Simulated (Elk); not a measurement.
# BeS: what the settings do to the optical spectrum, part 2 of 2

Settings are changed, step by step, from a base run on BeS. The cell comes from an older database entry, whose edges can differ from later determinations, mostly by under a per cent.

Elk 11.2.3 (patched build); DFT, LDA, all-electron APW+lo, Dirac cores, scalar-relativistic bands, independent-particle optical response without local fields.

So far. Step 8 (Ground state with TB-mBJ): With TB-mBJ the gap on the mesh is 4.23 eV, against 2.97 eV in the first ground state. Step 9 (Functional TB-mBJ): ε∞ goes from 5.73 to 4.67 and the main peak goes from 6.77 to 7.73 eV, at 2.4 times the base run's time with the bands' step included (this step alone took 1.1 s, against 0.99 s).

The database entry behind the starting cell differs from later determinations by our own check (0.1 to 0.3 % short, probably kX units), so it need not match the best structure at ambient conditions.

**10. RPA with local fields, TB-mBJ**

The induced potential is part of this response.

This step: DFT, mBJ, all-electron APW+lo, Dirac cores, scalar-relativistic bands, RPA, optical limit (Elk 11.2.3 (patched build)).

The input, elk.in:

```
tasks
  320

fxctype
  1

gmaxrf
  2.0

optcomp
  1 1

xctype
  100 208 12

metagga
  .true.

nempty
  12

lorbcnd
  .true.

rgkmax
  7.0

swidth
  0.0055124

wplot
  400 100 0
  0.0 0.58799

sppath
  './'

avec
  0.000000000000 4.582585852217 4.582585852217
  4.582585852217 0.000000000000 4.582585852217
  4.582585852217 4.582585852217 0.000000000000

atoms
  2
  'S.in'
  1
  0.750000000000 0.750000000000 0.750000000000   0.000 0.000 0.000
  'Be.in'
  1
  0.000000000000 0.000000000000 0.000000000000   0.000 0.000 0.000

ngridk
  11 11 11
```

The run is started by

```
OMP_NUM_THREADS=4 elk
```

The log of the run:

```text
┌─────────────────────────────────┐
│ Elk code version 11.2.3 started │
└─────────────────────────────────┘

Info(readinput): parameters set by metagga option
 lmaxi : 2
 gmaxvr :    16.00000000
 nrmtscf :    3.000000000
 msmgmt : 4
 epspot :    1000000.000
 epsengy :   0.1000000000E-05
 rminall :   0.1000000000E-04

┌────────────────────┐
│ Current task : 320 │
└────────────────────┘
Info(checkmt): changed muffin-tin radius of species 1 (S) from   2.2000 to   2.1552
Info(checkmt): changed muffin-tin radius of species 2 (Be) from   1.8000 to   1.7634

Info(findsymcrys): atomic basis shift (lattice) :
  0.2500000000      0.2500000000      0.2500000000
See GEOMETRY.OUT for new atomic positions

Info(tddftlr):
 Dielectric tensor written to EPSILON_TDDFT_ij.OUT
 Inverse written to EPSINV_TDDFT_ij.OUT
 Macroscopic part written to EPSM_TDDFT_ij.OUT
 for components
  i = 1, j = 1

 Faraday angle parameters Δδ and Δβ written to FARADAY.OUT
 MOKE Kerr angle written to KERR_TDDFT.OUT
 Magnetic linear dichroism (MLD) spectrum written to MLD.OUT

 Note that the q-vector is zero and therefore the head of the
 tensor is a 3 × 3 matrix and the wings are 3 × ngrf matrices

┌──────────────────┐
│ Elk code stopped │
└──────────────────┘
```

The job ended after 64 s (4 threads of Arm Neoverse V1, shared host; peak memory 0.08 GiB; 4.2 min of CPU time).

This step gave:

- electronic dielectric constant ε∞, mean over x, y and z (by symmetry where fewer were run): 4.059
- main peak of Im epsilon, first axis: 7.788 eV

TB-mBJ gaps from this build of Elk lie 0.1 to 0.25 eV off published all-electron values in test cases.

The runs together. Table of Im ε by photon energy; read off at these points:

| photon energy (eV) | functional TB-mBJ | RPA with local fields, TB-mBJ |
| --- | --- | --- |
| 0.00 | 0 | - |
| 0.50 | 0.00777 | 0.00594 |
| 1.00 | 0.0159 | 0.0121 |
| 1.50 | 0.0249 | 0.0189 |
| 2.00 | 0.0351 | 0.0267 |
| 2.50 | 0.0474 | 0.0359 |
| 3.00 | 0.0628 | 0.0473 |
| 3.50 | 0.0832 | 0.0623 |
| 4.00 | 0.111 | 0.0828 |
| 4.50 | 0.153 | 0.113 |
| 5.00 | 0.221 | 0.161 |
| 5.50 | 0.348 | 0.248 |
| 6.00 | 0.650 | 0.453 |
| 6.50 | 2.17 | 1.45 |
| 7.00 | 8.86 | 5.78 |
| 7.50 | 14.3 | 9.46 |
| 7.72 | 16.6 | 11.6 |
| 7.80 | 16.1 | 11.9 |
| 8.00 | 12.7 | 9.55 |
| 8.36 | 14.5 | 9.93 |
| 8.50 | 13.7 | 10.2 |
| 9.00 | 8.50 | 7.83 |
| 9.50 | 5.38 | 5.15 |
| 10.00 | 4.63 | 3.97 |
| 10.50 | 5.33 | 5.06 |
| 11.00 | 3.64 | 4.87 |
| 11.50 | 2.02 | 2.36 |
| 12.00 | 2.12 | 2.11 |
| 12.50 | 1.92 | 1.87 |
| 13.00 | 2.18 | 2.18 |
| 13.50 | 1.60 | 2.12 |
| 14.00 | 1.32 | 1.59 |
| 14.50 | 1.21 | 1.76 |
| 15.00 | 0.842 | 1.19 |
| 15.50 | 0.783 | 0.930 |

Against “functional TB-mBJ”: ε∞ goes from 4.67 to 4.06 and the main peak goes from 7.73 to 7.79 eV, at 2.9 times that run's time with the bands' step included (this step alone took 64 s, against 1.1 s).

**11. Bootstrap kernel, TB-mBJ**

This step: DFT, mBJ, all-electron APW+lo, Dirac cores, scalar-relativistic bands, linear-response TDDFT with the bootstrap kernel, optical limit (Elk 11.2.3 (patched build)).

Edit elk.in of step 10 so:

```diff
@@ -4,3 +4,3 @@
 fxctype
-  1
+  210
```

The run is started by

```
OMP_NUM_THREADS=4 elk
```

The log of the run:

```text
┌─────────────────────────────────┐
│ Elk code version 11.2.3 started │
└─────────────────────────────────┘

Info(readinput): parameters set by metagga option
 lmaxi : 2
 gmaxvr :    16.00000000
 nrmtscf :    3.000000000
 msmgmt : 4
 epspot :    1000000.000
 epsengy :   0.1000000000E-05
 rminall :   0.1000000000E-04

┌────────────────────┐
│ Current task : 320 │
└────────────────────┘
Info(checkmt): changed muffin-tin radius of species 1 (S) from   2.2000 to   2.1552
Info(checkmt): changed muffin-tin radius of species 2 (Be) from   1.8000 to   1.7634

[...]
Info(tddftlr): done 10 bootstrap iterations
 head of matrix v⁻¹⸍² f_xc v⁻¹⸍² :   0.1748850656
  multiplied by -4π gives α :   -2.197670550

Info(tddftlr):
 Dielectric tensor written to EPSILON_TDDFT_ij.OUT
 Inverse written to EPSINV_TDDFT_ij.OUT
 Macroscopic part written to EPSM_TDDFT_ij.OUT
 for components
  i = 1, j = 1

 Faraday angle parameters Δδ and Δβ written to FARADAY.OUT
 MOKE Kerr angle written to KERR_TDDFT.OUT
 Magnetic linear dichroism (MLD) spectrum written to MLD.OUT

 Note that the q-vector is zero and therefore the head of the
 tensor is a 3 × 3 matrix and the wings are 3 × ngrf matrices

┌──────────────────┐
│ Elk code stopped │
└──────────────────┘
```

Run time: 64 s. Hardware: 4 threads; peak memory 0.08 GiB.

Read-outs, printed or worked out from the files:

- electronic dielectric constant ε∞, mean over x, y and z (by symmetry where fewer were run): 4.615
- main peak of Im epsilon, first axis: 7.130 eV

TB-mBJ gaps from this build of Elk lie 0.1 to 0.25 eV off published all-electron values in test cases.

The runs together. The Im ε by photon energy; read off at these points:

| photon energy (eV) | RPA with local fields, TB-mBJ | bootstrap kernel, TB-mBJ |
| --- | --- | --- |
| 0.50 | 0.00594 | 0.00833 |
| 1.00 | 0.0121 | 0.0171 |
| 1.50 | 0.0189 | 0.0268 |
| 2.00 | 0.0267 | 0.0381 |
| 2.50 | 0.0359 | 0.0520 |
| 3.00 | 0.0473 | 0.0698 |
| 3.50 | 0.0623 | 0.0939 |
| 4.00 | 0.0828 | 0.129 |
| 4.50 | 0.113 | 0.183 |
| 5.00 | 0.161 | 0.278 |
| 5.50 | 0.248 | 0.471 |
| 6.00 | 0.453 | 1.01 |
| 6.50 | 1.45 | 4.76 |
| 7.00 | 5.78 | 16.1 |
| 7.12 | 6.65 | 16.6 |
| 7.50 | 9.46 | 14.8 |
| 7.80 | 11.9 | 11.4 |
| 8.00 | 9.55 | 8.62 |
| 8.50 | 10.2 | 8.31 |
| 8.64 | 10.5 | 7.71 |
| 9.00 | 7.83 | 5.26 |
| 9.50 | 5.15 | 3.64 |
| 10.00 | 3.97 | 3.24 |
| 10.50 | 5.06 | 4.12 |
| 10.88 | 5.30 | 3.97 |
| 11.00 | 4.87 | 3.42 |
| 11.50 | 2.36 | 1.78 |
| 12.00 | 2.11 | 1.75 |
| 12.50 | 1.87 | 1.60 |
| 13.00 | 2.18 | 1.90 |
| 13.50 | 2.12 | 1.79 |
| 14.00 | 1.59 | 1.37 |
| 14.50 | 1.76 | 1.52 |
| 15.00 | 1.19 | 1.02 |
| 15.50 | 0.930 | 0.835 |

Against “RPA with local fields, TB-mBJ”: ε∞ goes from 4.06 to 4.61 and the main peak, at 7.79 eV before, now lies at 7.13 eV, at about the same cost with the bands' step included (this step alone took 64 s, against 64 s).

**12. Runs side by side**

Times include the step that made the bands; memory is that of the last step alone.

Times are for 4 threads of Arm Neoverse V1, shared host. The runs compared:

| no. | run | electronic dielectric constant ε∞, mean over x, y and z (by symmetry where fewer were run) | main peak of Im epsilon, first axis (eV) | time | memory (GiB) |
| --- | --- | --- | --- | --- | --- |
| 1 | independent particles | 5.732 | 6.768 | 14 s | 0.04 |
| 2 | RPA with local fields | 5.052 | 6.809 | 51 s | 0.06 |
| 3 | bootstrap kernel | 5.667 | 6.452 | 52 s | 0.06 |
| 4 | functional PBE | 5.540 | 6.913 | 16 s | 0.04 |
| 5 | functional TB-mBJ | 4.671 | 7.732 | 33 s | 0.04 |
| 6 | RPA with local fields, TB-mBJ | 4.059 | 7.788 | 95 s | 0.08 |
| 7 | bootstrap kernel, TB-mBJ | 4.615 | 7.130 | 96 s | 0.08 |

**13. Results**

| Item | Value |
| --- | --- |
| electronic dielectric constant ε∞, mean over x, y and z (by symmetry where fewer were run) (independent particles) | 5.73 |
| main peak of Im epsilon, first axis | 6.77 eV |

What this shows: ε∞ moves most in “RPA with local fields, TB-mBJ” (-29 %), “bootstrap kernel, TB-mBJ, local fields included” (-19 %) and “functional TB-mBJ” (-18 %). On the mesh the gap is 2.97 eV and the least direct gap 5.56 eV, so on this mesh the band edges lie at different points. With PBE the gap on the mesh is 3.18 eV, against 2.97 eV in the first ground state. With TB-mBJ the gap on the mesh is 4.23 eV, against 2.97 eV in the first ground state. Across the runs of step 12 the electronic dielectric constant ε∞, mean over x, y and z (by symmetry where fewer were run) runs from 4.06 (RPA with local fields, TB-mBJ) to 5.73 (independent particles), while the wall time spans a factor of 7.1. In the base spectrum excitons and phonon-assisted transitions are missing, and so are local fields; LDA gaps are as a rule too small, which pulls the onset down and ε∞ up. Long-range and bootstrap kernels model the attraction of electron and hole only roughly. The sum runs over mesh points, so small or evenly spaced maxima can still be ripples of the mesh.

[Machine, clock and banner lines and Python warnings are left out of the logs.]

[Logs are printed without paths, hosts, clocks, repeated set-up lines and the standing remarks that a program may print on its own settings, such as how far it seeks lower states.]

[Hosts, paths, dates, database ids (printed as entryN), source tags and the programs' standing remarks are cut or masked in the printed files.]
